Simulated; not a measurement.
**Phonons of LiHg (Pm-3m) against volume**

Wanted: mode Grüneisen parameters of LiHg (Pm-3m).

Method: DFT PBEsol, scalar-relativistic, plane waves, PAW; PAW set soft_1.

Report form: the programs' logs are mostly left out.

The database entry behind the starting cell differs from later determinations by our own check (0.1 to 0.3 % short, probably kX units), so it need not match the best structure at ambient conditions.

## Step 1: The starting structure

The structure is cubic, space group Pm-3m (No. 221). Conventional cell: a = 3.257 Å, b = 3.257 Å, c = 3.257 Å, α = 90.00°, β = 90.00°, γ = 90.00°. Nearest to Li lie 8 Hg at 2.82 Å. Nearest to Hg lie 8 Li at 2.82 Å. Farther neighbours are not listed.

## Step 2: Phonons on a q mesh

The cell comes from relaxations at this level that are not shown. Stability and thermal properties need the whole zone. Linear response on a 4×4×4 q mesh gives force constants as far as a supercell of that size would.

Input file input.yaml:

```yaml
crystal:
  lattice:
    - [3.2573152035, 0.0, 0.0]
    - [0.0, 3.2573152035, 0.0]
    - [0.0, 0.0, 3.2573152035]
  atoms:
    - { symbol: Li, position: [0.0, 0.0, 0.0] }
    - { symbol: Hg, position: [0.5, 0.5, 0.5] }
kpoints:
  mp_grid: { grid: [12, 12, 12] }
hamiltonian:
  xc: pbesol
  pseudopotentials: { kind: paw, paw: { folder: soft_1 }, xc_functional: pbe }
scf:
  occupations: { method: methfessel_paxton, width: 0.2 }
output:
  eigenvalues: true
phonons:
  method: dfpt
  qmesh: [4, 4, 4]
  temperatures: { t_max: 1000, t_step: 50 }
  qpath:
    path:
      - [[0.0, 0.0, 0.0], [0.0, 0.5, 0.0], [0.5, 0.5, 0.0], [0.0, 0.0, 0.0], [0.5, 0.5, 0.5], [0.0, 0.5, 0.0]]
      - [[0.5, 0.5, 0.5], [0.5, 0.5, 0.0]]
    npoints: 10
```

On the command line:

```sh
$ dft run input.yaml --threads 4 --pin off --max-ram 10240MiB --backend cpu --events-out ev --progress --plain --runs-dir out
```

Wall time 2.8 min (4 threads of Arm Neoverse V2, shared host); peak memory 1.3 GiB.

This step gave:

```
volume per atom                                            : 17.28 Å³
gap on the k-mesh                                          : 0 eV
sum-rule residual before enforcement                       : 6.22e-6 eV/Å²
lowest frequency on the path                               : 0 cm⁻¹
point group                                                : m-3m
highest frequency on the path or at a solved wavevector    : 323.4 cm⁻¹
mean frequency                                             : 175.4 cm⁻¹
Debye temperature (second moment)                          : 402 K
logarithmic mean frequency                                 : 120.1 cm⁻¹
highest optical mode at the zone centre (no LO-TO term)    : 275.1 cm⁻¹
lowest optical zone-centre mode                            : 275.1 cm⁻¹
lowest mode on the q mesh (acoustic modes at Γ apart)      : 27.88 cm⁻¹
zero-point energy per atom                                 : 32.62 meV
heat capacity at 300 K                                     : 22.91 J/(mol atoms K)
vibrational entropy at 300 K                               : 39.77 J/(mol atoms K)
edges of the widest gap between branches, on path and mesh : 66.6, 275.1 cm⁻¹
```

Frequencies (cm⁻¹) solved at each irreducible wavevector; negative means imaginary. Frequencies by wavevector, by row:

```csv
q in reciprocal lattice units,star,mode 1,mode 2,mode 3,mode 4,mode 5,mode 6
0 0 0,1,0,0,0,275.1,275.1,275.1
0 0 0.25,6,39.6,39.6,49.7,285.3,285.3,305.6
0 0 -0.5,3,52.8,52.8,66.6,296.1,296.1,312
0 0.25 0.25,12,27.9,48.2,59.9,286.3,295.2,307.6
0 0.25 -0.5,12,44.9,51.6,54.7,285.1,300.8,320
0 -0.5 -0.5,3,35.9,35.9,56.4,275.1,317,317
0.25 0.25 0.25,8,47.9,47.9,55.4,301.9,303.5,303.5
0.25 0.25 -0.5,12,44.4,50.4,56.7,289,308,323.4
0.25 -0.5 -0.5,6,55.3,55.3,55.8,299.1,320.3,320.3
-0.5 -0.5 -0.5,1,62,62,62,320.6,320.6,320.6
```

Symmetry leaves 10 wavevectors to solve. The lowest mode among them, the acoustic zeros apart, lies at q = (0, 0.25, 0.25) and is real, 27.9 cm⁻¹.

## Step 3: Relaxing at another volume, volume ratio 0.97

The volume is scaled by 0.97 and held; symmetry leaves nothing to relax, so this is a single point. The modes can then be followed against volume.

input.yaml, the sections that differ from step 2:

```yaml
crystal:
  lattice:
    - [3.22441078, 0.0, 0.0]
    - [0.0, 3.22441078, 0.0]
    - [0.0, 0.0, 3.22441078]
  atoms:
    - { symbol: Li, position: [0.0, 0.0, 0.0] }
    - { symbol: Hg, position: [0.5, 0.5, 0.5] }
output:
  forces: true
  stress: true
  eigenvalues: true
# kpoints, hamiltonian, scf: as in step 2
# phonons: removed
```

Wall time 0.71 s (4 threads); peak memory 0.32 GiB; 2.2 s of CPU time.

Numbers from this step:

* pressure: 1.337 GPa
* volume per atom: 16.76 Å³

The run ends at a pressure of 1.34 GPa.

## Step 4: Phonons at the other volume, volume ratio 0.97

The phonons are repeated at this volume on the same k and q meshes.

input.yaml, the sections that differ from step 3:

```yaml
output:
  eigenvalues: true
phonons:
  method: dfpt
  qmesh: [4, 4, 4]
  temperatures: { t_max: 1000, t_step: 50 }
  qpath:
    path:
      - [[0.0, 0.0, 0.0], [0.0, 0.5, 0.0], [0.5, 0.5, 0.0], [0.0, 0.0, 0.0], [0.5, 0.5, 0.5], [0.0, 0.5, 0.0]]
      - [[0.5, 0.5, 0.5], [0.5, 0.5, 0.0]]
    npoints: 10
# crystal, kpoints, hamiltonian, scf: as in step 3
```

Elapsed: 2.8 min, on 4 threads; peak memory 1.3 GiB.

This step gave:

```
sum-rule residual before enforcement                       : 5.72e-6 eV/Å²
highest frequency on the path or at a solved wavevector    : 338.3 cm⁻¹
mean frequency                                             : 184.7 cm⁻¹
Debye temperature (second moment)                          : 423 K
logarithmic mean frequency                                 : 127.4 cm⁻¹
highest optical mode at the zone centre (no LO-TO term)    : 290.3 cm⁻¹
lowest optical zone-centre mode                            : 290.3 cm⁻¹
lowest mode on the q mesh (acoustic modes at Γ apart)      : 30.76 cm⁻¹
zero-point energy per atom                                 : 34.35 meV
heat capacity at 300 K                                     : 22.72 J/(mol atoms K)
vibrational entropy at 300 K                               : 38.41 J/(mol atoms K)
edges of the widest gap between branches, on path and mesh : 72, 289.8 cm⁻¹
```

Frequencies (cm⁻¹) solved at each irreducible wavevector; negative means imaginary. Frequencies by wavevector, by row:

| q in reciprocal lattice units | star | mode 1 | mode 2 | mode 3 | mode 4 | mode 5 | mode 6 |
| --- | --- | --- | --- | --- | --- | --- | --- |
| 0 0 0 | 1 | 0 | 0 | 0 | 290.3 | 290.3 | 290.3 |
| 0 0 0.25 | 6 | 41.6 | 41.6 | 53.8 | 300.1 | 300.1 | 321.7 |
| 0 0 -0.5 | 3 | 55.7 | 55.7 | 72 | 310.9 | 310.9 | 327.2 |
| 0 0.25 0.25 | 12 | 30.8 | 50.8 | 63.7 | 301 | 310.3 | 322.7 |
| 0 0.25 -0.5 | 12 | 47.8 | 56.7 | 57.5 | 299.9 | 315.8 | 335.6 |
| 0 -0.5 -0.5 | 3 | 40.6 | 40.6 | 59.2 | 289.8 | 332.2 | 332.2 |
| 0.25 0.25 0.25 | 8 | 51 | 51 | 58.7 | 316.2 | 318.7 | 318.7 |
| 0.25 0.25 -0.5 | 12 | 47.1 | 55.3 | 60.3 | 303.6 | 323.6 | 338.3 |
| 0.25 -0.5 -0.5 | 6 | 59.7 | 59.9 | 59.9 | 314 | 335.8 | 335.8 |
| -0.5 -0.5 -0.5 | 1 | 67.4 | 67.4 | 67.4 | 336.9 | 336.9 | 336.9 |

The highest optical mode at the zone centre (no LO-TO term) is 290.3 cm⁻¹, +15.2 cm⁻¹ against the base run.

## Step 5: Relaxing at another volume, volume ratio 1.03

The volume is scaled by 1.03 and held; symmetry leaves nothing to relax, so this is a single point. The modes can then be followed against volume.

input.yaml, the sections that differ from step 4:

```yaml
crystal:
  lattice:
    - [3.2895679466, 0.0, 0.0]
    - [0.0, 3.2895679466, 0.0]
    - [0.0, 0.0, 3.2895679466]
  atoms:
    - { symbol: Li, position: [0.0, 0.0, 0.0] }
    - { symbol: Hg, position: [0.5, 0.5, 0.5] }
output:
  forces: true
  stress: true
  eigenvalues: true
# kpoints, hamiltonian, scf: as in step 4
# phonons: removed
```

Run time: 0.73 s. Hardware: 4 threads; peak memory 0.33 GiB; 2.2 s of CPU time.

This step gave:

| Quantity | Value |
| --- | --- |
| pressure | -1.097 GPa |
| volume per atom | 17.80 Å³ |

The run ends at a pressure of -1.10 GPa.

## Step 6: Phonons at the other volume, volume ratio 1.03

input.yaml, as its differences from that of step 5:

```diff
@@ -16,4 +16,11 @@
 output:
-  forces: true
-  stress: true
   eigenvalues: true
+phonons:
+  method: dfpt
+  qmesh: [4, 4, 4]
+  temperatures: { t_max: 1000, t_step: 50 }
+  qpath:
+    path:
+      - [[0.0, 0.0, 0.0], [0.0, 0.5, 0.0], [0.5, 0.5, 0.0], [0.0, 0.0, 0.0], [0.5, 0.5, 0.5], [0.0, 0.5, 0.0]]
+      - [[0.5, 0.5, 0.5], [0.5, 0.5, 0.0]]
+    npoints: 10
```

Wall time 2.9 min (4 threads); peak memory 1.3 GiB; 11 min of CPU time.

This step gave:

| Quantity | Value |
| --- | --- |
| sum-rule residual before enforcement | 4.43e-6 eV/Å² |
| highest frequency on the path or at a solved wavevector | 309.3 cm⁻¹ |
| mean frequency | 166.7 cm⁻¹ |
| Debye temperature (second moment) | 383 K |
| logarithmic mean frequency | 113.2 cm⁻¹ |
| highest optical mode at the zone centre (no LO-TO term) | 260.8 cm⁻¹ |
| lowest optical zone-centre mode | 260.8 cm⁻¹ |
| lowest mode on the q mesh (acoustic modes at Γ apart) | 25.26 cm⁻¹ |
| zero-point energy per atom | 30.99 meV |
| heat capacity at 300 K | 23.09 J/(mol atoms K) |
| vibrational entropy at 300 K | 41.15 J/(mol atoms K) |
| edges of the widest gap between branches, on path and mesh | 61.6, 260.8 cm⁻¹ |

Frequencies (cm⁻¹) solved at each irreducible wavevector; negative means imaginary. Frequencies by wavevector, by row:

```csv
q in reciprocal lattice units,star,mode 1,mode 2,mode 3,mode 4,mode 5,mode 6
0 0 0,1,0,0,0,260.8,260.8,260.8
0 0 0.25,6,37.5,37.5,45.8,271.3,271.3,290.2
0 0 -0.5,3,49.9,49.9,61.6,282.1,282.1,297.7
0 0.25 0.25,12,25.3,45.5,56.4,272.4,280.9,293.2
0 0.25 -0.5,12,42.3,46.9,52.1,271,286.6,305.3
0 -0.5 -0.5,3,31.4,31.4,53.7,261.1,302.6,302.6
0.25 0.25 0.25,8,44.9,44.9,52.4,288.4,289.2,289.2
0.25 0.25 -0.5,12,41.9,45.9,53.4,275.3,293.2,309.3
0.25 -0.5 -0.5,6,51,51,52.1,285,305.7,305.7
-0.5 -0.5 -0.5,1,57,57,57,305,305,305
```

The highest optical mode at the zone centre (no LO-TO term) is 260.8 cm⁻¹, -14.3 cm⁻¹ against the base run.

## Step 7: Grüneisen parameters

The Grüneisen parameter of a mode is minus the logarithmic change of its frequency with volume, −d ln ω / d ln V; weighted by heat capacity it gives the expansion.

Numbers from this step:

* bulk modulus: 40.6 GPa

The phonon branches at the labelled points (cm⁻¹):

```
    point  branch 1  branch 2  branch 3  branch 4  branch 5  branch 6
        Γ         0         0         0       275       275       275
  halfway        40        40        50       285       285       306
        X        53        53        67       296       296       312
  halfway        45        52        55       285       301       320
        M        36        36        56       275       317       317
  halfway        28        48        60       286       295       308
        Γ         0         0         0       275       275       275
  halfway        48        48        55       302       304       304
        R        62        62        62       321       321       321
  halfway        44        50        57       289       308       323
        X        53        53        67       296       296       312
jump to R        62        62        62       321       321       321
  halfway        55        55        56       299       320       320
        M        36        36        56       275       317       317
```

The same for volume x 0.97:

| point | branch 1 | branch 2 | branch 3 | branch 4 | branch 5 | branch 6 |
| --- | --- | --- | --- | --- | --- | --- |
| Γ | 0 | 0 | 0 | 290 | 290 | 290 |
| X | 56 | 56 | 72 | 311 | 311 | 327 |
| M | 41 | 41 | 59 | 290 | 332 | 332 |
| Γ | 0 | 0 | 0 | 290 | 290 | 290 |
| R | 67 | 67 | 67 | 337 | 337 | 337 |
| X | 56 | 56 | 72 | 311 | 311 | 327 |
| R | 67 | 67 | 67 | 337 | 337 | 337 |
| M | 41 | 41 | 59 | 290 | 332 | 332 |

The same for volume x 1.03:

```
point  branch 1  branch 2  branch 3  branch 4  branch 5  branch 6
    Γ         0         0         0       261       261       261
    X        50        50        62       282       282       298
    M        32        32        54       261       303       303
    Γ         0         0         0       261       261       261
    R        57        57        57       305       305       305
    X        50        50        62       282       282       298
    R        57        57        57       305       305       305
    M        32        32        54       261       303       303
```

Mode Grueneisen parameter -dln(w)/dln(V), modes matched by rank; at Γ the acoustic branches take the value of a neighbouring point of the path. The mode Grüneisen parameters at the labelled points ():

| point | branch 1 | branch 2 | branch 3 | branch 4 | branch 5 | branch 6 |
| --- | --- | --- | --- | --- | --- | --- |
| Γ | 1.62 | 1.62 | 2.63 | 1.79 | 1.79 | 1.79 |
| halfway | 1.73 | 1.73 | 2.68 | 1.68 | 1.68 | 1.72 |
| X | 1.83 | 1.83 | 2.60 | 1.62 | 1.62 | 1.57 |
| halfway | 2.04 | 3.16 | 1.64 | 1.69 | 1.62 | 1.58 |
| M | 4.23 | 4.23 | 1.62 | 1.74 | 1.55 | 1.55 |
| halfway | 3.28 | 1.84 | 2.03 | 1.66 | 1.66 | 1.60 |
| Γ | 2.06 | 1.67 | 2.30 | 1.79 | 1.79 | 1.79 |
| halfway | 2.12 | 2.12 | 1.89 | 1.53 | 1.62 | 1.62 |
| R | 2.79 | 2.79 | 2.79 | 1.66 | 1.66 | 1.66 |
| halfway | 1.99 | 3.10 | 2.02 | 1.63 | 1.64 | 1.49 |
| X | 1.83 | 1.83 | 2.60 | 1.62 | 1.62 | 1.57 |
| jump to R | 2.79 | 2.79 | 2.79 | 1.66 | 1.66 | 1.66 |
| halfway | 2.62 | 2.68 | 2.32 | 1.61 | 1.56 | 1.56 |
| M | 4.23 | 4.23 | 1.62 | 1.74 | 1.55 | 1.55 |

(dS/dlnV)/C_V. Thermodynamic Grueneisen parameter against temperature:

| temperature (K) | thermodynamic Grueneisen parameter |
| --- | --- |
| 50 | 2.31 |
| 100 | 2.17 |
| 150 | 2.07 |
| 200 | 2.03 |
| 250 | 2.01 |
| 300 | 1.99 |
| 350 | 1.99 |
| 400 | 1.98 |
| 450 | 1.98 |
| 500 | 1.98 |
| 550 | 1.97 |
| 600 | 1.97 |
| 650 | 1.97 |
| 700 | 1.97 |
| 750 | 1.97 |
| 800 | 1.97 |
| 850 | 1.97 |
| 900 | 1.97 |
| 950 | 1.97 |
| 1000 | 1.97 |

Gamma C_V/(B V) at the static volume. The volume expansion by temperature:

| temperature (K) | volume expansion (1e-6/K) |
| --- | --- |
| 50 | 58.5 |
| 100 | 77.5 |
| 150 | 91.8 |
| 200 | 100 |
| 250 | 105 |
| 300 | 108 |
| 350 | 110 |
| 400 | 111 |
| 450 | 112 |
| 500 | 113 |
| 550 | 114 |
| 600 | 114 |
| 650 | 114 |
| 700 | 114 |
| 750 | 115 |
| 800 | 115 |
| 850 | 115 |
| 900 | 115 |
| 950 | 115 |
| 1000 | 115 |

## Step 8: What came out

| Property | Result |
| --- | --- |
| bulk modulus | 40.6 GPa |
| thermodynamic Grüneisen parameter at 300 K | 1.994 |
| volume expansion at 300 K, estimated | 108.1 × 10⁻⁶ K⁻¹ |

In words: By this estimate the volume grows by 108 × 10⁻⁶ per kelvin at 300 K. The highest optical mode at Γ goes from 290 to 261 cm⁻¹ as the cell grows, a Grüneisen parameter of 1.78. Mode parameters on the path run from 1.5 to 4.3, with a median of 1.7. Branches are matched by rank, so values near crossings are rough. The expansion is the Grüneisen estimate at the static volume, with the static bulk modulus. With no gap, or one that is small against the smearing, the frequencies hang on the k mesh and the smearing, most of all near Kohn anomalies. The phonon runs are without spin polarisation, although the cell has an odd electron count. Spin-orbit coupling is left out, which can matter for the heavy elements here. The PAW files were made for PBE and serve the other functionals too.

[Logs are printed without paths, hosts, clocks, repeated set-up lines and the standing remarks that a program may print on its own settings, such as how far it seeks lower states.]

[Hosts, paths, dates, database ids (printed as entryN), source tags and the programs' standing remarks are cut or masked in the printed files.]
